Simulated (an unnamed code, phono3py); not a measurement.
# HgS (Cinnabar, P3_221): solver, mesh and scattering choices in phono3py, part 2 of 2

The second- and third-order constants of HgS (Cinnabar) come from an earlier supercell run; what does phono3py make of them?

The unnamed code and phono3py 4.10.0; DFT PBE, scalar-relativistic, plane waves, PAW (the session's first sound run).

So far, κ at 300 K (W/m/K): step 3 (relaxation-time solution) 1.86; step 16 (solver LBTE) 1.91; step 17 (solver RTA with coherences (SMM19)) 1.91; step 18 (delta function Gaussian, sigma 0.03 THz) 1.86; step 19 (delta function Gaussian, sigma 0.2 THz) 1.88.

## (21) Without the dipole term, third order supercell 2×2×1, supercell 2×2×1

Dropping the dipole term tests how much its part of the interpolation matters for κ.

phono3py.yaml reads:

```yaml
phono3py:
  version: "4.10.0"
  frequency_unit_conversion_factor: 15.633302
  symmetry_tolerance: 1.00000e-05

physical_unit:
  atomic_mass: "AMU"
  length: "angstrom"

space_group:
  type: "P3_221"
  number: 154
  Hall_symbol: "P 32 2\""

primitive_matrix:
- [  1.000000000000000,  0.000000000000000,  0.000000000000000 ]
- [  0.000000000000000,  1.000000000000000,  0.000000000000000 ]
- [  0.000000000000000,  0.000000000000000,  1.000000000000000 ]

supercell_matrix:
- [   2,   0,   0 ]
- [   0,   2,   0 ]
- [   0,   0,   1 ]

# [primitive_cell block left out]
unit_cell:
  lattice:
  - [     4.465201924797706,     0.000000000000000,     0.000000000000000 ] # a
  - [    -2.232600962398853,     3.866978299901986,     0.000000000000000 ] # b
  - [     0.000000000000000,     0.000000000000000,     9.758951253899999 ] # c
  points:
  - symbol: Hg # 1
    coordinates: [  0.769325661200000,  0.000000000000000,  0.666666666666667 ]
    mass: 200.592000
    reduced_to: 1
  - symbol: Hg # 2
    coordinates: [  0.000000000000000,  0.769325661200000,  0.333333333333333 ]
    mass: 200.592000
    reduced_to: 2
  - symbol: Hg # 3
    coordinates: [  0.230674338800000,  0.230674338800000,  0.000000000000000 ]
    mass: 200.592000
    reduced_to: 3
  - symbol: S # 4
    coordinates: [  0.446774780700000,  0.000000000000000,  0.166666666666667 ]
    mass: 32.060000
    reduced_to: 4
  - symbol: S # 5
    coordinates: [  0.000000000000000,  0.446774780700000,  0.833333333333333 ]
    mass: 32.060000
    reduced_to: 5
  - symbol: S # 6
    coordinates: [  0.553225219300000,  0.553225219300000,  0.500000000000000 ]
    mass: 32.060000
    reduced_to: 6

# [supercell block left out]
phonon_supercell_matrix:
- [   2,   0,   0 ]
- [   0,   2,   0 ]
- [   0,   0,   1 ]

# [phonon_primitive_cell block left out]
# [phonon_supercell block left out]
nac:
  born_effective_charge:
  - # 1 (Hg)
    - [  0.925609239856292,  0.000000000000000,  0.000000000000000 ]
    - [  0.000000000000000,  1.883785317413608,  0.145232903355379 ]
    - [  0.000000000000000,  0.914338916638831,  2.049725641211024 ]
  - # 2 (Hg)
    - [  1.644241298024280,  0.414902412231582, -0.125775383771129 ]
    - [  0.414902412231582,  1.165153259245621, -0.072616451677690 ]
    - [ -0.791840729477970, -0.457169458319416,  2.049725641211024 ]
  - # 3 (Hg)
    - [  1.644241298024280, -0.414902412231582,  0.125775383771129 ]
    - [ -0.414902412231582,  1.165153259245621, -0.072616451677690 ]
    - [  0.791840729477970, -0.457169458319416,  2.049725641211024 ]
  - # 4 (S)
    - [ -1.339485540350419,  0.000000000000000,  0.000000000000000 ]
    - [  0.000000000000000, -1.469909016919481, -0.007623402417576 ]
    - [  0.000000000000000,  0.199573763225064, -2.049725641211025 ]
  - # 5 (S)
    - [ -1.437303147777216, -0.056475021979346,  0.006602060156892 ]
    - [ -0.056475021979346, -1.372091409492684,  0.003811701208788 ]
    - [ -0.172835948881766, -0.099786881612532, -2.049725641211026 ]
  - # 6 (S)
    - [ -1.437303147777216,  0.056475021979346, -0.006602060156892 ]
    - [  0.056475021979346, -1.372091409492684,  0.003811701208788 ]
    - [  0.172835948881766, -0.099786881612532, -2.049725641211025 ]
  dielectric_constant:
    - [  5.557940479232872,  0.000000000000000,  0.000000000000000 ]
    - [  0.000000000000000,  5.557940479232870,  0.000000000000000 ]
    - [  0.000000000000000,  0.000000000000000,  7.710251216933109 ]
  unit_conversion_factor: 14.399645
```

On the command line:

```console
> phono3py phono3py.yaml --mesh 13 13 5 --br --isotope --nonac --ts 100 300 600
```

The job ended after 5.2 s (8 threads of Arm Neoverse V1, shared host; peak memory 0.09 GiB; 34 s of CPU time).

This step gave:

```yaml
kappa_at_300_k: 1.185 W/m/K
kappa_xx_yy_zz_at_300_k: 0.9773, 0.9773, 1.6 W/m/K
```

W/m/K. Kappa, by row:

```csv
T (K),xx,yy,zz,yz,xz,xy
100,2.937,2.937,4.253,0,0,0
300,0.9773,0.9773,1.6,0,0,0
600,0.4902,0.4902,0.8268,0,0,0
```

κ at 300 K goes from 1.86 to 1.19 W/(m K). Only the interpolation between the solved wavevectors changes, and the fewer these are, the more it matters.

## (22) A changed mass, third order supercell 2×2×1, supercell 2×2×1

Changing one mass at fixed force constants separates the effect of mass from that of bonding.

phono3py.yaml is that of step 21.

On the command line:

```console
> phono3py phono3py.yaml --mesh 13 13 5 --br --mass 601.776 601.776 601.776 32.060 32.060 32.060 --ts 100 300 600
```

Wall time 4.1 s (8 threads); peak memory 0.09 GiB.

This step gave:

```yaml
kappa_at_300_k: 1.375 W/m/K
kappa_xx_yy_zz_at_300_k: 0.9245, 0.9245, 2.275 W/m/K
```

W/m/K. Kappa, by row:

| T (K) | xx | yy | zz | yz | xz | xy |
| --- | --- | --- | --- | --- | --- | --- |
| 100 | 2.809 | 2.809 | 6.87 | 0 | 0 | 0 |
| 300 | 0.9245 | 0.9245 | 2.275 | 0 | 0 | 0 |
| 600 | 0.4622 | 0.4622 | 1.139 | 0 | 0 | 0 |

Without isotope scattering in either run, κ at 300 K goes from 1.91 to 1.38 W/(m K).

## (23) Mass disorder, third order supercell 2×2×1, supercell 2×2×1

A typed mass variance takes the place of the natural one on the sites of one element, as a model of more or less disorder.

phono3py.yaml is that of step 22.

On the command line:

```console
> phono3py phono3py.yaml --mesh 13 13 5 --br --isotope --mv 6.525e-05 6.525e-05 6.525e-05 0.003 0.003 0.003 --ts 100 150 200 300 400 500 600 800
```

Elapsed: 5.4 s, on 8 threads; peak memory 0.09 GiB; 34 s of CPU time.

This step gave:

```
κ at 300 K            : 1.72 W/m/K
κ xx, yy, zz at 300 K : 1.279, 1.279, 2.601 W/m/K
```

W/m/K. Kappa, by row:

```
T (K)      xx      yy     zz  yz  xz  xy
  100   3.918   3.918  7.471   0   0   0
  150   2.569   2.569  5.032   0   0   0
  200   1.918   1.918  3.819   0   0   0
  300   1.279   1.279  2.601   0   0   0
  400  0.9627  0.9627  1.983   0   0   0
  500  0.7729  0.7729  1.608   0   0   0
  600  0.6461  0.6461  1.354   0   0   0
  800   0.487   0.487  1.032   0   0   0
```

κ at 300 K goes from 1.86 in the base run to 1.72 W/(m K).

## (24) A faulty attempt, third order supercell 2×2×1, supercell 2×2×1

This input was changed on purpose, to see how the program answers.

phono3py.yaml is that of step 23.

On the command line:

```console
> phono3py phono3py.yaml --mesh 1 1 1 --br --ts 300
```

Wall time 0.48 s (8 threads); peak memory 0.09 GiB; 0.48 s of CPU time.

The run finished. A setting was moved off its sound value on purpose, so it serves as a test and not as the result.

The fault put into the input: one q point, with which κ at 300 K comes out at 3.1e-9 W/(m K).

## (25) Outcome

```json
{
  "κ at 300 K, RTA, natural isotopes, mesh 13×13×5": "1.86 W/m/K",
  "κ at 300 K, RTA, pure, mesh 13×13×5": "1.91 W/m/K",
  "κ at 300 K, LBTE, mesh 13×13×5": "1.91 W/m/K",
  "κ at 300 K, with coherences, mesh 13×13×5": "1.91 W/m/K",
  "κ at 300 K, no dipole term, mesh 13×13×5": "1.19 W/m/K"
}
```

In words: On these constants κ of HgS (Cinnabar) at 300 K is 1.86 W/(m K) in the base run, by relaxation time; smearing and coherences move that between 1.86 and 1.91. The full solution gives 1.91 W/(m K) (phono3py, mesh 13×13×5). On the same constants and mesh the unnamed code's figure, which includes its coherence part, and phono3py's, which doesn't, differ by up to 10 %; with phono3py's own coherence part added, which is defined differently, the largest difference is 0.70 %. The last step of the mesh series (19x19x7 to 23x23x9) moves κ at 300 K by +1.7 %, while the coarsest mesh gives 30 % of the densest value. Normal processes make 54 % of the three-phonon scattering at 300 K, weighting modes by their heat capacity. A boundary length of 0.01 µm leaves 35 % of κ at 300 K. A boundary length of 0.1 µm leaves 74 % of κ at 300 K. Scaling the mass of Hg by 3 at fixed force constants, a model exercise, multiplies the isotope-free κ by 0.721. A mass variance of 0.003 on the S sites, typed in place of the natural one, gives 93 % of the base value.

[Logs are printed without paths, hosts, clocks, repeated set-up lines and the standing remarks that a program may print on its own settings, such as how far it seeks lower states.]

[Hosts, paths, dates, database ids (printed as entryN), source tags and the programs' standing remarks are cut or masked in the printed files.]

[A step with changed settings may run another functional than the one named; its input shows which.]
